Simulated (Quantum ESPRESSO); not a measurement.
## Bands by layer and vacuum level of the (100) face of bcc Ba (6-atom slab)

Aim: the bands that angle-resolved photoemission would see on the (100) face of bcc Ba (6-atom slab), and the vacuum level. Spin–orbit coupling is left out of the bands unless a step names it.

Calculated with Quantum ESPRESSO 7.5; DFT, PBEsol, plane waves, ultrasoft GBRV pseudopotentials, scalar-relativistic.

The database entry behind the starting cell differs from later determinations by our own check (0.1 to 0.3 % short, probably kX units), so it need not match the best structure at ambient conditions.

### 1. Starting point

The structure is cubic, space group Im-3m (No. 229). The conventional cell has a = 5.013 Å, b = 5.013 Å, c = 5.013 Å, α = 90.00°, β = 90.00°, γ = 90.00°. Nearest to Ba lie 8 Ba at 4.34 Å.

### 2. The crystal that the slab is cut from

The crystal itself, as given and without relaxation, is the reference for what the surface changes.

File scf.in:

```
&control
  calculation = 'scf'
  prefix = 'pes'
  outdir = './tmp'
  pseudo_dir = './pp'
  tprnfor = .true.
  tstress = .true.
/
&system
  ibrav = 0
  nat = 1
  ntyp = 1
  ecutwfc = 40.0
  ecutrho = 200.0
  occupations = 'smearing'
  nbnd = 9
  smearing = 'fd'
  degauss = 0.00367
/
&electrons
  conv_thr = 6e-09
  mixing_beta = 0.5
  electron_maxstep = 120
/
ATOMIC_SPECIES
Ba 137.3270 ba_pbesol_v1.uspp.F.UPF
CELL_PARAMETERS angstrom
 -2.506500000 2.506500000 2.506500000
 2.506500000 -2.506500000 2.506500000
 2.506500000 2.506500000 -2.506500000
ATOMIC_POSITIONS crystal
Ba 0.000000000 0.000000000 0.000000000
K_POINTS automatic
6 6 6 0 0 0
```

Launch:

```console
> OMP_NUM_THREADS=1 mpirun -n 4 pw.x -nk 4 -in scf.in > scf.out
```

What it wrote:

```text
Program PWSCF v.7.5 starts

     This program is part of the open-source Quantum ESPRESSO suite
     for quantum simulation of materials; please cite
         "P. Giannozzi et al., J. Phys.:Condens. Matter 21 395502 (2009);
         "P. Giannozzi et al., J. Phys.:Condens. Matter 29 465901 (2017);
         "P. Giannozzi et al., J. Chem. Phys. 152 154105 (2020);
          URL
     in publications or presentations arising from this work. More details at

     Parallel version (MPI & OpenMP), running on       4 processor cores
     Number of MPI processes:                 4
     Threads/MPI process:                     1

     MPI processes distributed on     1 nodes
     83843 MiB available memory on the printing compute node when the environment starts

     Current dimensions of program PWSCF are:
     Max number of different atomic species (ntypx) = 10
     Max number of k-points (npk) =  40000
     Max angular momentum in pseudopotentials (lmaxx) =  4
     Message from routine setup:
     using ibrav=0 with symmetry is DISCOURAGED, use correct ibrav instead

     K-points division:     npool     =       4
     Subspace diagonalization in iterative solution of the eigenvalue problem:
     a serial algorithm will be used

     G-vector sticks info
     --------------------
     sticks:   dense  smooth     PW     G-vecs:    dense   smooth      PW
     Sum        1019     809    281                20377    14579    3043

     Using Slab Decomposition

     bravais-lattice index     =            0
     lattice parameter (alat)  =       8.2040  a.u.
     unit-cell volume          =     425.0693 (a.u.)^3
     number of atoms/cell      =            1
     number of atomic types    =            1
     number of electrons       =        10.00
     number of Kohn-Sham states=            9
     kinetic-energy cutoff     =      40.0000  Ry
     charge density cutoff     =     200.0000  Ry
     scf convergence threshold =      6.0E-09
     mixing beta               =       0.5000
     number of iterations used =            8  plain     mixing
     Exchange-correlation= SLA  PW   PSX  PSC
                           (   1   4  10   8   0   0   0)

     celldm(1)=   8.204029  celldm(2)=   0.000000  celldm(3)=   0.000000
     celldm(4)=   0.000000  celldm(5)=   0.000000  celldm(6)=   0.000000

     crystal axes: (cart. coord. in units of alat)
               a(1) = (  -0.577350   0.577350   0.577350 )
               a(2) = (   0.577350  -0.577350   0.577350 )
               a(3) = (   0.577350   0.577350  -0.577350 )

     reciprocal axes: (cart. coord. in units 2 pi/alat)
               b(1) = ( -0.000000  0.866025  0.866025 )
               b(2) = (  0.866025 -0.000000  0.866025 )
               b(3) = (  0.866025  0.866025  0.000000 )

     PseudoPot. # 1 for Ba read from file:
     ./pp/ba_pbesol_v1.uspp.F.UPF
     Pseudo is Ultrasoft + core correction, Zval = 10.0
     Generated by new atomic code, or converted to UPF format
     Using radial grid of  907 points,  7 beta functions with:
                l(1) =   0
                l(2) =   0
                l(3) =   1
                l(4) =   1
                l(5) =   2
                l(6) =   2
                l(7) =   3
     Q(r) pseudized with  6 coefficients,  rinner =    1.700   1.700   1.700
                                                       1.700   1.700   1.700
                                                       1.700

     atomic species   valence    mass     pseudopotential
     Ba               10.00   137.32700     Ba( 1.00)

     48 Sym. Ops., with inversion, found

   Cartesian axes

     site n.     atom                  positions (alat units)
         1        Ba     tau(   1) = (   0.0000000   0.0000000   0.0000000  )

     number of k points=    16  Fermi-Dirac smearing, width (Ry)=  0.0037
                       cart. coord. in units 2pi/alat
        k(    1) = (   0.0000000   0.0000000   0.0000000), wk =   0.0092593
        k(    2) = (   0.1443376   0.1443376   0.0000000), wk =   0.1111111
        k(    3) = (   0.2886751   0.2886751   0.0000000), wk =   0.1111111
        k(    4) = (  -0.4330127  -0.4330127   0.0000000), wk =   0.0555556
        k(    5) = (   0.2886751   0.1443376   0.1443376), wk =   0.2222222
        k(    6) = (   0.4330127   0.2886751   0.1443376), wk =   0.4444444
        k(    7) = (   0.5773503   0.2886751   0.2886751), wk =   0.0740741
        k(    8) = (   0.2886751   0.2886751   0.2886751), wk =   0.0740741
        k(    9) = (   0.4330127   0.4330127   0.2886751), wk =   0.1111111
        k(   10) = (   0.0000000   0.0000000   0.2886751), wk =   0.0555556
        k(   11) = (  -0.0000000  -0.1443376   0.4330127), wk =   0.2222222
        k(   12) = (  -0.8660254  -0.2886751  -0.2886751), wk =   0.1111111
        k(   13) = (  -0.7216878  -0.1443376  -0.2886751), wk =   0.2222222
        k(   14) = (  -0.0000000  -0.0000000   0.5773503), wk =   0.0555556
        k(   15) = (  -0.8660254  -0.1443376  -0.1443376), wk =   0.1111111
        k(   16) = (  -0.8660254  -0.8660254  -0.8660254), wk =   0.0092593

     Dense  grid:    20377 G-vectors     FFT dimensions: (  40,  40,  40)

     Smooth grid:    14579 G-vectors     FFT dimensions: (  36,  36,  36)

     Estimated max dynamical RAM per process >      46.46 MB

     Estimated total dynamical RAM >     170.91 MB

     Check: negative core charge=   -0.000001

     Initial potential from superposition of free atoms

     starting charge       9.9862, renormalised to      10.0000

     negative rho (up, down):  9.732E-02 0.000E+00
     Starting wfcs are   13 randomized atomic wfcs

     total cpu time spent up to now is        0.4 secs

     per-process dynamical memory:    20.5 Mb

     Self-consistent Calculation

     iteration #  1     ecut=    40.00 Ry     beta= 0.50
     Davidson diagonalization with overlap
     ethr =  1.00E-02,  avg # of iterations =  1.9

     Threshold (ethr) on eigenvalues was too large:
     Diagonalizing with lowered threshold

     Davidson diagonalization with overlap
     ethr =  8.02E-06,  avg # of iterations =  6.2

     negative rho (up, down):  9.393E-02 0.000E+00

     total cpu time spent up to now is        0.9 secs

     total energy              =     -70.17097255 Ry
     estimated scf accuracy    <       0.00085411 Ry

     iteration #  2     ecut=    40.00 Ry     beta= 0.50
     Davidson diagonalization with overlap
     ethr =  8.54E-06,  avg # of iterations =  1.0

     negative rho (up, down):  9.091E-02 0.000E+00

     total cpu time spent up to now is        1.0 secs

     total energy              =     -70.17106878 Ry
     estimated scf accuracy    <       0.00021144 Ry

     iteration #  3     ecut=    40.00 Ry     beta= 0.50
     Davidson diagonalization with overlap
     ethr =  2.11E-06,  avg # of iterations =  2.6

     negative rho (up, down):  9.089E-02 0.000E+00

     total cpu time spent up to now is        1.2 secs

     total energy              =     -70.17108181 Ry
     estimated scf accuracy    <       0.00000442 Ry

     iteration #  4     ecut=    40.00 Ry     beta= 0.50
     Davidson diagonalization with overlap
     ethr =  4.42E-08,  avg # of iterations =  2.1

     negative rho (up, down):  9.086E-02 0.000E+00

     total cpu time spent up to now is        1.4 secs

     total energy              =     -70.17108295 Ry
     estimated scf accuracy    <       0.00000015 Ry

     iteration #  5     ecut=    40.00 Ry     beta= 0.50
     Davidson diagonalization with overlap
     ethr =  1.47E-09,  avg # of iterations =  3.9

     negative rho (up, down):  9.089E-02 0.000E+00

     total cpu time spent up to now is        1.6 secs

     total energy              =     -70.17108297 Ry
     estimated scf accuracy    <       0.00000012 Ry

     iteration #  6     ecut=    40.00 Ry     beta= 0.50
     Davidson diagonalization with overlap
     ethr =  1.24E-09,  avg # of iterations =  2.0

     negative rho (up, down):  9.089E-02 0.000E+00

     total cpu time spent up to now is        1.9 secs

     End of self-consistent calculation

          k = 0.0000 0.0000 0.0000 (  1865 PWs)   bands (ev):

   -23.0791  -8.0010  -8.0010  -8.0010   3.0259   7.6130   7.6130   7.6130
     9.0454

          k = 0.1443 0.1443 0.0000 (  1823 PWs)   bands (ev):

   -23.0683  -8.1239  -8.0391  -8.0017   3.5216   7.2359   7.2839   8.1104
     8.6678

          k = 0.2887 0.2887 0.0000 (  1826 PWs)   bands (ev):

   -23.0466  -8.3557  -8.1139  -8.0032   4.5401   6.6915   6.7394   8.9551
     9.1636

          k =-0.4330-0.4330 0.0000 (  1814 PWs)   bands (ev):

   -23.0357  -8.4654  -8.1504  -8.0040   4.8916   6.4751   7.0284   8.9978
     9.5917

          k = 0.2887 0.1443 0.1443 (  1818 PWs)   bands (ev):

   -23.0520  -8.2812  -8.0890  -8.0292   4.3448   6.6908   6.8655   8.4988
     9.1006

          k = 0.4330 0.2887 0.1443 (  1815 PWs)   bands (ev):

   -23.0357  -8.4079  -8.1788  -8.0396   5.1901   6.4289   6.6725   8.7960
     9.5141

          k = 0.5774 0.2887 0.2887 (  1815 PWs)   bands (ev):

   -23.0302  -8.3230  -8.3230  -8.0601   5.8740   6.3207   6.3207   9.2627
     9.2627

          k = 0.2887 0.2887 0.2887 (  1799 PWs)   bands (ev):

   -23.0397  -8.3688  -8.1089  -8.1089   5.3419   6.3479   6.3479   9.3748
     9.3748

          k = 0.4330 0.4330 0.2887 (  1806 PWs)   bands (ev):

   -23.0335  -8.3499  -8.2136  -8.1189   5.8401   6.2683   6.5498   9.4157
     9.6661

          k = 0.0000 0.0000 0.2887 (  1829 PWs)   bands (ev):

   -23.0582  -8.1501  -8.0790  -8.0790   3.9815   7.4230   7.4507   7.4507
     8.0864

          k =-0.0000-0.1443 0.4330 (  1807 PWs)   bands (ev):

   -23.0379  -8.3337  -8.1568  -8.0913   4.9499   6.4473   7.1503   7.9422
     9.3000

          k =-0.8660-0.2887-0.2887 (  1806 PWs)   bands (ev):

   -23.0276  -8.4307  -8.1949  -8.0874   5.3139   6.4230   6.9703   7.8406
     9.9275

          k =-0.7217-0.1443-0.2887 (  1817 PWs)   bands (ev):

   -23.0236  -8.3730  -8.2683  -8.1184   5.7154   5.9679   6.8707   8.4767
     9.1216

          k =-0.0000-0.0000 0.5774 (  1814 PWs)   bands (ev):

   -23.0203  -8.3083  -8.2406  -8.2406   5.4957   5.8282   8.1157   8.1157
     8.8171

          k =-0.8660-0.1443-0.1443 (  1828 PWs)   bands (ev):

   -23.0115  -8.3598  -8.2814  -8.2471   5.5041   5.5918   8.1054   8.3226
     9.9213

          k =-0.8660-0.8660-0.8660 (  1830 PWs)   bands (ev):

   -23.0034  -8.3236  -8.3236  -8.3236   5.2603   5.2603   9.8011   9.8012
    10.5450

     the Fermi energy is     5.8148 ev

!    total energy              =     -70.17108298 Ry
     estimated scf accuracy    <          1.2E-09 Ry
     smearing contrib. (-TS)   =      -0.00104064 Ry
     internal energy E=F+TS    =     -70.17004234 Ry

     The total energy is F=E-TS. E is the sum of the following terms:
     one-electron contribution =     -12.84544028 Ry
     hartree contribution      =       8.56035281 Ry
     xc contribution           =     -27.46884857 Ry
     ewald contribution        =     -38.41610630 Ry

     convergence has been achieved in   6 iterations

     negative rho (up, down):  9.089E-02 0.000E+00

     Forces acting on atoms (cartesian axes, Ry/au):

     atom    1 type  1   force =     0.00000000    0.00000000    0.00000000

     Total force =     0.000000     Total SCF correction =     0.000000

     Computing stress (Cartesian axis) and pressure

     negative rho (up, down):  9.089E-02 0.000E+00
          total   stress  (Ry/bohr**3)                   (kbar)     P=       -5.95
  -0.00004048  -0.00000000  -0.00000000           -5.95       -0.00       -0.00
  -0.00000000  -0.00004048  -0.00000000           -0.00       -5.95       -0.00
  -0.00000000  -0.00000000  -0.00004048           -0.00       -0.00       -5.95

     XML data file, charge density, pseudopotentials, collected wavefunctions

     Called by init_run:

     Called by electrons:

     Called by c_bands:

     Called by *egterg:

     Called by h_psi:
                                        0.00s GPU  (      96 calls)

     General routines

     Parallel routines

=------------------------------------------------------------------------------=
   JOB DONE.
=------------------------------------------------------------------------------=
```

The job ended after 2.8 s (4 MPI ranks of Arm Neoverse V1, shared host).

This step gave:

* free energy: -954.7262 eV
* Fermi energy: 5.815 eV
* pressure: -0.595 GPa

The run ends at a pressure of -0.59 GPa.

(Continued in part 2 of 7.)

[Logs are printed without paths, hosts, clocks, repeated set-up lines and the standing remarks that a program may print on its own settings, such as how far it seeks lower states.]

[Hosts, paths, dates, database ids (printed as entryN), source tags and the programs' standing remarks are cut or masked in the printed files.]

[Maps of the electrostatic potential energy from the unnamed code leave out the sawtooth potential of an applied field or a dipole correction, so their vacuum need not be flat; work functions include it.]
